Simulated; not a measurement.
# Magnetic state of BaMoP2O8 from several starts

Wanted: the moments of BaMoP2O8 and the energy of each order that was tried.

Main program and level: unnamed code; PBEsol with U = 2 eV on Mo d; plane-wave spin-polarised DFT, collinear, default PAW files, self-consistent single point.

**1. Starting point**

The structure is monoclinic, space group C2/m (No. 12). The conventional cell has a = 8.211 Å, b = 5.276 Å, c = 7.816 Å, α = 90.00°, β = 94.78°, γ = 90.00°. Nearest to Ba lie 10 O at 2.79 to 3.14 Å. Nearest to Mo lie 6 O at 1.95 to 2.03 Å. Nearest to P lie 4 O at 1.50 to 1.55 Å. Nearest to O lie 1 P at 1.55 Å and 1 Mo at 2.03 Å and 1 Ba at 2.80 Å. Nearest to O lie 1 P at 1.55 Å and 1 Mo at 1.95 Å. Nearest to O lie 1 P at 1.50 Å and 3 Ba at 2.79 to 3.14 Å. Farther neighbours and most contacts between anions are not listed.

**2. Order 1, typed as ferro +**

The first start has every moment pointing the same way.

Input file input.yaml:

```yaml
crystal:
  lattice:
    - [4.1055, -2.63785, 0.0]
    - [4.1055, 2.63785, 0.0]
    - [-0.6510353722, 0.0, 7.7888387417]
  atoms:
    - { symbol: Ba, position: [0.0, 0.0, 0.0] }
    - { symbol: Mo, position: [0.0, 0.0, 0.5], spin: 2.0 }
    - { symbol: P, position: [0.6294, 0.6294, 0.2899] }
    - { symbol: P, position: [0.3706, 0.3706, 0.7101] }
    - { symbol: O, position: [0.7632, 0.2852, 0.3123] }
    - { symbol: O, position: [0.7148, 0.2368, 0.6877] }
    - { symbol: O, position: [0.2368, 0.7148, 0.6877] }
    - { symbol: O, position: [0.2852, 0.7632, 0.3123] }
    - { symbol: O, position: [0.7652, 0.7652, 0.4392] }
    - { symbol: O, position: [0.2348, 0.2348, 0.5608] }
    - { symbol: O, position: [0.6862, 0.6862, 0.1122] }
    - { symbol: O, position: [0.3138, 0.3138, 0.8878] }
magnetization:
  spin_polarized: true
kpoints:
  mp_grid: { grid: [6, 6, 4] }
hamiltonian:
  xc: pbesol
  hubbard:
    sites: [{ species: Mo, l: d, u_eff: 2.0 }]
    projectors: ortho-atomic
scf:
  occupations: { method: fermi_dirac, width: 0.02 }
checkpoint:
  write: ground.run
  compress: false
  write_wavefunctions: false
  write_every: 100000
```

Launch:

```
$ dft run input.yaml --threads 8 --pin off --max-ram 16384MiB --backend cpu --events-out ev --progress --plain --runs-dir out
```

Numbers of over 12 decimals in the logs are rounded to 6 here.

What it wrote:

```text
Engine: dft, aarch64-unknown-linux-gnu
Pseudopotentials: kind: paw
Pseudopotential: Ba, paw, valence charge 10, recommended cutoff 420 eV (normal), Ba.paw
Pseudopotential: Mo, paw, valence charge 14, recommended cutoff 420 eV (normal), Mo.paw
Pseudopotential: P, paw, valence charge 5, recommended cutoff 420 eV (normal), P.paw
Pseudopotential: O, paw, valence charge 6, recommended cutoff 420 eV (normal), O.paw
Functional definition: PBEsol
  exchange = pbesol_x
  correlation = pbesol_c
Crystal: 12 atoms, lattice volume = 168.701 Å³
Basis set: ecut = 420 eV, 3277 PW (Γ)
Bands: 54, of which v1, the nominal top of the filled ones, is band 41 counted from 1 (40 counted from 0)
Symmetry: 4 space group operations
Space group: C2/m (ITA 12), of the structure as read, at distance tolerance 5.5e-5 Å
Magnetic group: BNS 12.58 (UNI 65), of the structure as read, at distance tolerance 5.5e-5 Å
k-points: 47 of 144
Non-local potential: Ba, projectors of the file, l = 0: 3, l = 1: 2, l = 2: 2, l = 3: 2
Non-local potential: Mo, projectors of the file, l = 0: 3, l = 1: 2, l = 2: 2, l = 3: 1
Non-local potential: P, projectors of the file, l = 0: 2, l = 1: 2, l = 2: 2
Non-local potential: O, projectors of the file, l = 0: 2, l = 1: 2, l = 2: 1
PAW form: soft (Blöchl's): semilocal exchange-correlation on the pseudo side does not see the compensation charge
PAW frozen core: Ba, regenerated for the run's functional, and the local potential with it (the file was generated under x = pbe(κ = 0.804, μ = 0.219515), c = pbe(β = 0.066725))
PAW frozen core: Mo, regenerated for the run's functional, and the local potential with it (the file was generated under x = pbe(κ = 0.804, μ = 0.219515), c = pbe(β = 0.066725))
PAW frozen core: P, regenerated for the run's functional, and the local potential with it (the file was generated under x = pbe(κ = 0.804, μ = 0.219515), c = pbe(β = 0.066725))
PAW frozen core: O, regenerated for the run's functional, and the local potential with it (the file was generated under x = pbe(κ = 0.804, μ = 0.219515), c = pbe(β = 0.066725))
PAW one-centre angular grid: Ba, 194 points (default); XC on 64 Gauss nodes
PAW one-centre angular grid: Mo, 590 points (default); XC on 64 Gauss nodes
PAW one-centre angular grid: P, 110 points (default); XC on 64 Gauss nodes
PAW one-centre angular grid: O, 110 points (default); XC on 64 Gauss nodes
Initial density: superposition of atomic densities (chi_scale 0.1, normalization cell, long waves kept (reshape's long-wave potential 0.40 eV rms))
Starting moments: Σ|m| = 2 μB on 1 of 12 sites
Initial wavefunctions: pseudopotential atomic-orbital guess
Functional: x = pbesol(κ = 0.804, μ = 0.123457), c = pbesol(β = 0.046)
SCF iter   1: F=—  HF=-16739.226057 eV  |F-HF|=—  |Δ(HF+E_count)|=         —  Δρ=5.95e-2 (↑5.95e-2 ↓4.54e-2)  dr2=3.68e1  dr2_m=7.85e-1  M=1.232 μB ∫|m|=1.493 μB  β_m=0.30  ethr=3.10e-3  ⟨swp⟩=14.5  Hψ=36113  notcnv=0  defer=6
preconditioner: auto → Kerker (q_TF=auto, 2.419 Å⁻¹)  [metal: Δε(μ)=0.002 eV  Ē_g=12.176 eV  σ=0.020 eV  W_gap=0.03  n_scr=36 (ndim 8)  ℏωp=23.6 eV  f_vac=0.035  D(μ)=14.04/eV (n_scr^D=156)]
spin=Collinear: Kerker preconditioning applied to the charge; magnetization (m = ρ↑ − ρ↓) channel mixes plain (no charge-response kernel on spin).
SCF iter   2: F=—  HF=-16736.408571 eV  |F-HF|=—  |Δ(HF+E_count)|=    2.82e0  Δρ=3.13e-2 (↑3.13e-2 ↓2.87e-2)  dr2=9.94e0  dr2_m=2.65e-1  M=2.000 μB ∫|m|=2.158 μB  β_m=0.30  ethr=3.10e-3  ⟨swp⟩=3.4  Hψ=10112  notcnv=0  defer=527
SCF iter   3: F=—  HF=-16735.277898 eV  |F-HF|=—  |Δ(HF+E_count)|=    1.13e0  Δρ=1.98e-2 (↑1.98e-2 ↓1.83e-2)  dr2=5.27e0  dr2_m=1.52e-1  M=2.000 μB ∫|m|=2.178 μB  β_m=0.30  ethr=3.10e-3  ⟨swp⟩=3.6  Hψ=8876  notcnv=0  defer=572
SCF iter   4: F=—  HF=-16734.509371 eV  |F-HF|=—  |Δ(HF+E_count)|=   7.69e-1  Δρ=1.23e-2 (↑1.15e-2 ↓1.23e-2)  dr2=2.51e0  dr2_m=7.95e-2  M=2.000 μB ∫|m|=2.176 μB  β_m=0.30  ethr=3.10e-3  ⟨swp⟩=5.1  Hψ=10033  notcnv=0  defer=523
SCF iter   5: F=—  HF=-16733.993288 eV  |F-HF|=—  |Δ(HF+E_count)|=   5.16e-1  Δρ=8.55e-3 (↑8.55e-3 ↓8.52e-3)  dr2=9.41e-1  dr2_m=4.75e-2  M=2.000 μB ∫|m|=2.161 μB  β_m=0.30  ethr=3.06e-3  ⟨swp⟩=5.5  Hψ=9026  notcnv=0  defer=511
SCF iter   6: F=—  HF=-16733.862042 eV  |F-HF|=—  |Δ(HF+E_count)|=   1.31e-1  Δρ=6.58e-3 (↑6.32e-3 ↓6.58e-3)  dr2=4.41e-1  dr2_m=2.57e-2  M=2.000 μB ∫|m|=2.155 μB  β_m=0.30  ethr=1.15e-3  ⟨swp⟩=5.0  Hψ=7534  notcnv=0  defer=502
SCF iter   7: F=—  HF=-16733.773565 eV  |F-HF|=—  |Δ(HF+E_count)|=   8.85e-2  Δρ=4.24e-3 (↑4.24e-3 ↓3.80e-3)  dr2=6.76e-2  dr2_m=1.48e-2  M=2.000 μB ∫|m|=2.147 μB  β_m=0.30  ethr=5.38e-4  ⟨swp⟩=6.0  Hψ=9737  notcnv=0  defer=498
SCF iter   8: F=—  HF=-16733.792480 eV  |F-HF|=—  |Δ(HF+E_count)|=   1.89e-2  Δρ=3.07e-3 (↑3.07e-3 ↓2.72e-3)  dr2=3.53e-2  dr2_m=8.23e-3  M=2.000 μB ∫|m|=2.142 μB  β_m=0.30  ethr=8.24e-5  ⟨swp⟩=3.9  Hψ=7371  notcnv=0  defer=499
SCF iter   9: F=—  HF=-16733.808988 eV  |F-HF|=—  |Δ(HF+E_count)|=   1.65e-2  Δρ=2.00e-3 (↑2.00e-3 ↓1.91e-3)  dr2=1.52e-2  dr2_m=4.61e-3  M=2.000 μB ∫|m|=2.138 μB  β_m=0.30  ethr=4.31e-5  ⟨swp⟩=3.9  Hψ=8237  notcnv=0  defer=500
SCF iter  10: F=—  HF=-16733.812830 eV  |F-HF|=—  |Δ(HF+E_count)|=   3.84e-3  Δρ=1.55e-3 (↑1.35e-3 ↓1.55e-3)  dr2=2.97e-3  dr2_m=2.50e-3  M=2.000 μB ∫|m|=2.136 μB  β_m=0.30  ethr=1.85e-5  ⟨swp⟩=4.2  Hψ=8559  notcnv=0  defer=500
[...]
spin-set hold released at iteration 12 (site moments contracting): the magnetisation degrees of freedom join the quasi-Newton model from the next iteration; the mixer history was flushed
[...]
SCF 1 converged in 20 iterations: F = -16733.819508 eV  dr2 = 4.27e-8
  greatest PAW one-centre occupation: 0.999 electrons in one spin orbital (limit 2), on the Mo atom at site 1 (counted from 0), in its partial waves of l = 0
Symmetry: 2 space group operations
k-points: 76 of 144
Initial density: read from a saved state, or passed on in memory by an earlier SCF of this step, an earlier step, the calling program or the single point that the run made first
Starting moments: Σ|m| = 2 μB on 1 of 12 sites; this step starts from the density that it was given
[...]
preconditioner: auto → Resta (q_TF=auto, 2.419 Å⁻¹)  ε∞=3.8  [insulator: Δε(μ)=0.788 eV  Ē_g=14.374 eV  σ=0.020 eV  W_gap=1.00  n_scr=36 (ndim 8)  ℏωp=24.3 eV  f_vac=0.114  D(μ)=0.00/eV (n_scr^D=0)  ε∞_Penn≈3.8]
spin=Collinear: Resta preconditioning applied to the charge; magnetization (m = ρ↑ − ρ↓) channel mixes plain (no charge-response kernel on spin).
SCF iter   2: F=—  HF=-16733.813167 eV  |F-HF|=—  |Δ(HF+E_count)|=         —  Δρ=1.73e-3 (↑1.73e-3 ↓1.02e-3)  dr2=1.03e-2  dr2_m=6.26e-4  M=2.000 μB ∫|m|=2.121 μB  ethr=1.22e-6  ⟨swp⟩=1.9  Hψ=41044  notcnv=0
SCF iter   3: F=—  HF=-16733.819324 eV  |F-HF|=—  |Δ(HF+E_count)|=   6.16e-3  Δρ=1.46e-4 (↑1.46e-4 ↓1.13e-4)  dr2=7.91e-5  dr2_m=6.04e-6  M=2.000 μB ∫|m|=2.124 μB  ethr=1.22e-6  ⟨swp⟩=1.1  Hψ=25595  notcnv=0
SCF iter   4: F=—  HF=-16733.819508 eV  |F-HF|=—  |Δ(HF+E_count)|=   1.83e-4  Δρ=1.64e-5 (↑1.64e-5 ↓5.07e-6)  dr2=4.72e-7  dr2_m=8.90e-8  M=2.000 μB ∫|m|=2.124 μB  ethr=9.65e-8  ⟨swp⟩=1.3  Hψ=19344  notcnv=0
SCF iter   5: F=-16733.819508 eV  HF=-16733.819508 eV  |F-HF|=9.78e-9  |Δ(HF+E_count)|=   7.81e-8  Δρ=1.60e-6 (↑1.60e-6 ↓1.60e-6)  dr2=1.19e-8  dr2_m=6.17e-10  M=2.000 μB ∫|m|=2.124 μB  ethr=1.22e-10  ⟨swp⟩=2.0  Hψ=28911  notcnv=0
SCF iter   6: F=-16733.819508 eV  HF=-16733.819508 eV  |F-HF|=9.64e-9  |Δ(HF+E_count)|=  5.46e-11  Δρ=1.59e-6 (↑1.59e-6 ↓1.59e-6)  dr2=1.18e-8  dr2_m=6.13e-10  M=2.000 μB ∫|m|=2.124 μB  ethr=1.46e-11  ⟨swp⟩=1.8  Hψ=29907  notcnv=0
SCF 2 converged in 6 iterations: F = -16733.819508 eV  dr2 = 1.18e-8
an SCF from another whole filling of 1 corrected shell (2 electrons), with 2 of the crystal's symmetry operations given up (76 k-points in place of 47), reached no lower state that the run goes on to. This is no proof of a minimum. Whole fillings of corrected shells: 1 of 1 tried, 0 with no close
Initial wavefunctions: those read from a saved state, or passed on in memory by an earlier step or the calling program
iter 1 solved again at ethr=5.10e-11 eV; its pass at ethr=1.22e-6 eV (dr2=4.18e-8 eV) is discarded
SCF iter   1: F=—  HF=-16733.819508 eV  |F-HF|=—  |Δ(HF+E_count)|=         —  Δρ=1.23e-6 (↑1.09e-6 ↓1.23e-6)  dr2=4.16e-8  dr2_m=3.52e-10  M=2.000 μB ∫|m|=2.124 μB  ethr=5.10e-11  ⟨swp⟩=1.0  Hψ=32343  notcnv=0
preconditioner: auto → Resta (q_TF=auto, 2.419 Å⁻¹)  ε∞=3.9  [insulator: Δε(μ)=0.493 eV  Ē_g=14.364 eV  σ=0.020 eV  W_gap=1.00  n_scr=36 (ndim 8)  ℏωp=24.3 eV  f_vac=0.114  D(μ)=0.00/eV (n_scr^D=0)  ε∞_Penn≈3.9]
spin=Collinear: Resta preconditioning applied to the charge; magnetization (m = ρ↑ − ρ↓) channel mixes plain (no charge-response kernel on spin).
SCF iter   2: F=—  HF=-16733.819502 eV  |F-HF|=—  |Δ(HF+E_count)|=   5.80e-6  Δρ=9.35e-5 (↑9.35e-5 ↓5.80e-5)  dr2=2.46e-5  dr2_m=1.16e-6  M=2.000 μB ∫|m|=2.124 μB  ethr=1.22e-6  ⟨swp⟩=1.0  Hψ=22800  notcnv=0
SCF iter   3: F=—  HF=-16733.819502 eV  |F-HF|=—  |Δ(HF+E_count)|=   9.55e-8  Δρ=2.47e-5 (↑2.47e-5 ↓1.01e-5)  dr2=6.55e-7  dr2_m=2.83e-7  M=2.000 μB ∫|m|=2.124 μB  ethr=3.90e-8  ⟨swp⟩=1.2  Hψ=17344  notcnv=0
SCF iter   4: F=-16733.819508 eV  HF=-16733.819508 eV  |F-HF|=9.41e-9  |Δ(HF+E_count)|=   5.89e-6  Δρ=1.40e-6 (↑1.40e-6 ↓1.30e-6)  dr2=1.14e-8  dr2_m=2.16e-10  M=2.000 μB ∫|m|=2.124 μB  ethr=1.22e-10  ⟨swp⟩=1.0  Hψ=17025  notcnv=0
an SCF along what the orbitals of the run's state read of its open shells (or to have them read: on a GPU, or by another smearing), with 2 of the crystal's symmetry operations given up (76 k-points in place of 47), reached no lower state that the run goes on to. This is no proof of a minimum
SCF converged after 20 iterations
Magnetization: 2.0000 μB (42.0000 up, 40.0000 down)
Absolute magnetization: 2.1319 μB (∫|ρ↑−ρ↓|, with the PAW one-centre terms)
Spin contamination: 0.0108 ħ² per cell (⟨S²⟩ above its minimum at these occupations)
Per-site moments (μB) at R_I (Å): [(0.00250124, 1.150897), (1.034141, 0.803069), (0.00566029, 0.619365), (0.00566029, 0.619365), (0.019230, 0.637955), (0.019230, 0.637955), (0.019230, 0.637955), (0.019230, 0.637955), (0.00313161, 0.637483), (0.00313161, 0.637483), (0.00347479, 0.619365), (0.00347479, 0.619365)]
Free energy (F): -16733.819508 eV
Harris-Foulkes:  -16733.819508 eV  (|F-HF|=2.74e-8)
Internal energy: -16733.819507 eV  (E = F + TS)
E sigma→0 (E₀):  -16733.819508 eV
Entropy (-TS):   -0.000000 eV (-0.000 meV/atom)
Fermi energy:    7.524602 eV
--- Per-component energies (eV) ---
  E_band       = -447.345503
  E_kinetic    = 2181.697042
  E_local      = -6222.914512  (includes V_loc(G=0)·N_el)
  E_nonlocal   = 651.554031
  E_hartree    = 2334.763347
  E_xc         = -1058.751247
  E_vxc        = -1239.079447  (∫ρ·V_xc dr)
  E_hubbard    = 1.588018  (on-site DFT+U / exact-exchange correction)
  E_vhub       = -0.948290  (the Hubbard potential's part of the band-sum identity)
  E_paw        = -10614.946874  (= ΣΔE_a)
  E_vpaw       = -487.206053  (= ΣTr[D̂ρ^β])
  E_aug_tail   = 0.019927  (compensation charges beyond the density's cutoff)
  E_ewald      = -4007.564467
  E_core_change = 0.735228  (= ΣΔE_core)
  E_smearing   = -0.000000  (= −TS)
  E_closure    = 0.000000  (closes the sum)
  Σ components = -16733.819508   (vs F -16733.819508, Δ=0.00e0)
Occupation matrices written to <dir>
```

Elapsed: 4.3 min, on 8 threads of Arm Neoverse N1, shared host; peak memory 3.7 GiB.

Site moment by atom:

| atom | site moment (μB) |
| --- | --- |
| Ba1 | 0.00 |
| Mo2 | 1.03 |
| P3 | 0.01 |
| P4 | 0.01 |
| O5 | 0.02 |
| O6 | 0.02 |
| O7 | 0.02 |
| O8 | 0.02 |
| O9 | 0.00 |
| O10 | 0.00 |
| O11 | 0.00 |
| O12 | 0.00 |

The run ends ferromagnetic, with moments up to 1.03 μB.

**3. Start 2: antiferro q=(1/2,1/2,0) +−**

Wavevectors q are in fractions of the reciprocal vectors of the first cell as typed.

Now an order with opposed moments, at the same cutoff and smearing.

The shells start from the occupation matrices of the lowest run so far, in the hope that the orders share one orbital state.

The cell is doubled to 24 atoms to hold this order.

Input file input.yaml:

```yaml
crystal:
  lattice:
    - [8.211, -5.2757, 0.0]
    - [8.211, 0.0, 0.0]
    - [-0.6510353722, 0.0, 7.7888387417]
  atoms:
    - { symbol: Ba, position: [0.0, 0.0, 0.0] }
    - { symbol: Ba, position: [0.5, 0.0, 0.0] }
    - { symbol: Mo, position: [0.0, 0.0, 0.5], spin: 2.0 }
    - { symbol: Mo, position: [0.5, 0.0, 0.5], spin: -2.0 }
    - { symbol: P, position: [0.0, 0.6294, 0.2899] }
    - { symbol: P, position: [0.5, 0.6294, 0.2899] }
    - { symbol: P, position: [0.0, 0.3706, 0.7101] }
    - { symbol: P, position: [0.5, 0.3706, 0.7101] }
    - { symbol: O, position: [0.239, 0.2852, 0.3123] }
    - { symbol: O, position: [0.739, 0.2852, 0.3123] }
    - { symbol: O, position: [0.239, 0.2368, 0.6877] }
    - { symbol: O, position: [0.739, 0.2368, 0.6877] }
    - { symbol: O, position: [0.761, 0.7148, 0.6877] }
    - { symbol: O, position: [0.261, 0.7148, 0.6877] }
    - { symbol: O, position: [0.761, 0.7632, 0.3123] }
    - { symbol: O, position: [0.261, 0.7632, 0.3123] }
    - { symbol: O, position: [0.0, 0.7652, 0.4392] }
    - { symbol: O, position: [0.5, 0.7652, 0.4392] }
    - { symbol: O, position: [0.0, 0.2348, 0.5608] }
    - { symbol: O, position: [0.5, 0.2348, 0.5608] }
    - { symbol: O, position: [0.0, 0.6862, 0.1122] }
    - { symbol: O, position: [0.5, 0.6862, 0.1122] }
    - { symbol: O, position: [0.0, 0.3138, 0.8878] }
    - { symbol: O, position: [0.5, 0.3138, 0.8878] }
magnetization:
  spin_polarized: true
kpoints:
  mp_grid: { grid: [3, 6, 4] }
hamiltonian:
  xc: pbesol
  hubbard:
    occupation_matrices:
      a1_more:
        matrix:
          - [0.8537, -0.1241, 0.0, 0.2206, 0.0]
          - [-0.1241, 0.8478, 0.0, 0.2134, 0.0]
          - [0.0, 0.0, 0.328, 0.0, 0.017]
          - [0.2206, 0.2134, 0.0, 0.6035, 0.0]
          - [0.0, 0.0, 0.017, 0.0, 0.3017]
      a1_less:
        matrix:
          - [0.1693, 0.0315, 0.0, -0.0435, 0.0]
          - [0.0315, 0.2201, 0.0, -0.0571, 0.0]
          - [0.0, 0.0, 0.2979, 0.0, 0.0235]
          - [-0.0435, -0.0571, 0.0, 0.2701, 0.0]
          - [0.0, 0.0, 0.0235, 0.0, 0.2321]
    sites:
      - { site: 2, l: d, u_eff: 2.0, starting_ns: [{ spin: up, occupation_matrix: a1_more }, { spin: down, occupation_matrix: a1_less }] }
      - { site: 3, l: d, u_eff: 2.0, starting_ns: [{ spin: up, occupation_matrix: a1_less }, { spin: down, occupation_matrix: a1_more }] }
    projectors: ortho-atomic
scf:
  occupations: { method: fermi_dirac, width: 0.02 }
  lower_state_search: "off"
checkpoint:
  write: ground.run
  compress: false
  write_wavefunctions: false
  write_every: 100000
```

What it wrote:

```text
[...]
Crystal: 24 atoms, lattice volume = 337.403 Å³
Basis set: ecut = 420 eV, 6583 PW (Γ)
Bands: 108, of which v1, the nominal top of the filled ones, is band 82 counted from 1 (81 counted from 0)
Symmetry: 4 space group operations
[...]
k-points: 28 of 72
[...]
Starting moments: Σ|m| = 4 μB on 2 of 24 sites
Starting magnetic order: antiferromagnet; a translation exchanges its spin sublattices: spin-degenerate at every k-point
[...]
SCF iter   1: F=—  HF=-33479.600805 eV  |F-HF|=—  |Δ(HF+E_count)|=         —  Δρ=4.84e-2 (↑4.84e-2 ↓4.84e-2)  dr2=4.47e1  dr2_m=1.14e0  M=0.000 μB ∫|m|=3.878 μB  β_m=0.30  ethr=3.10e-3  ⟨swp⟩=12.8  Hψ=21099  notcnv=0  defer=151
[...]
SCF iter  15: F=-33467.639178 eV  HF=-33467.639178 eV  |F-HF|=2.93e-8  |Δ(HF+E_count)|=   1.77e-7  Δρ=1.15e-6 (↑1.15e-6 ↓1.15e-6)  dr2=2.97e-8  dr2_m=4.70e-10  M=0.000 μB ∫|m|=4.225 μB  ethr=6.10e-11  ⟨swp⟩=3.0  Hψ=6137  notcnv=0
SCF 1 converged in 15 iterations: F = -33467.639178 eV  dr2 = 2.97e-8
[...]
SCF converged after 15 iterations
Magnetization: 0.0000 μB (82.0000 up, 82.0000 down)
Absolute magnetization: 4.2403 μB (∫|ρ↑−ρ↓|, with the PAW one-centre terms)
[...]
Per-site moments (μB) at R_I (Å): [(0.00255343, 1.150897), (-0.00255343, 1.150897), (1.029472, 0.803069), (-1.029472, 0.803069), (-0.00115559, 0.619365), (0.00115559, 0.619365), (-0.00115559, 0.619365), (0.00115559, 0.619365), (-0.022239, 0.637955), (0.022239, 0.637955), (-0.022239, 0.637955), (0.022239, 0.637955), (-0.022239, 0.637955), (0.022239, 0.637955), (-0.022239, 0.637955), (0.022239, 0.637955), (0.00190141, 0.637483), (-0.00190141, 0.637483), (0.00190141, 0.637483), (-0.00190141, 0.637483), (0.00295917, 0.619365), (-0.00295917, 0.619365), (0.00295917, 0.619365), (-0.00295917, 0.619365)]
Free energy (F): -33467.639178 eV
[...]
Internal energy: -33467.639178 eV  (E = F + TS)
E sigma→0 (E₀):  -33467.639178 eV
Entropy (-TS):   -0.000000 eV (-0.000 meV/atom)
Fermi energy:    7.579683 eV
[...]
--- Specified on-site occupations, and those of the state reported ---
  electrons in the specified blocks: 8.2484 specified, 8.2485 found
  site 3 (l=d) ↓: largest change of an orbital's occupation 0.0031; electrons 2.9347 specified, 2.9315 found; spectral distance 0.0027
  site 2 (l=d) ↑: largest change of an orbital's occupation 0.0031; electrons 2.9347 specified, 2.9315 found; spectral distance 0.0027
[...]
Occupation matrices written to <dir>
```

It took 36 s on 8 threads; peak memory 2.9 GiB; 4.5 min of CPU time.

Site moment by atom:

```
atom  site moment (μB)
 Ba1              0.00
 Ba2              0.00
 Mo3              1.03
 Mo4             -1.03
  P5              0.00
  P6              0.00
  P7              0.00
  P8              0.00
  O9             -0.02
 O10              0.02
 O11             -0.02
 O12              0.02
 O13             -0.02
 O14              0.02
 O15             -0.02
 O16              0.02
 O17              0.00
 O18              0.00
 O19              0.00
 O20              0.00
 O21              0.00
 O22              0.00
 O23              0.00
 O24              0.00
```

The run ends antiferromagnetic, with moments up to 1.03 μB.

(Part 1 of 2 ends here.)

[Logs and program files are shortened in this print: banners, set-up blocks, solver, clock and traceback lines can be left out without a mark of their own.]

[Logs are printed without paths, hosts, clocks, repeated set-up lines and the standing remarks that a program may print on its own settings, such as how far it seeks lower states.]

[Hosts, paths, dates, database ids (printed as entryN), source tags and the programs' standing remarks are cut or masked in the printed files.]

[Where a cell is said to come from a database of computed structures, the database is the Materials Project.]
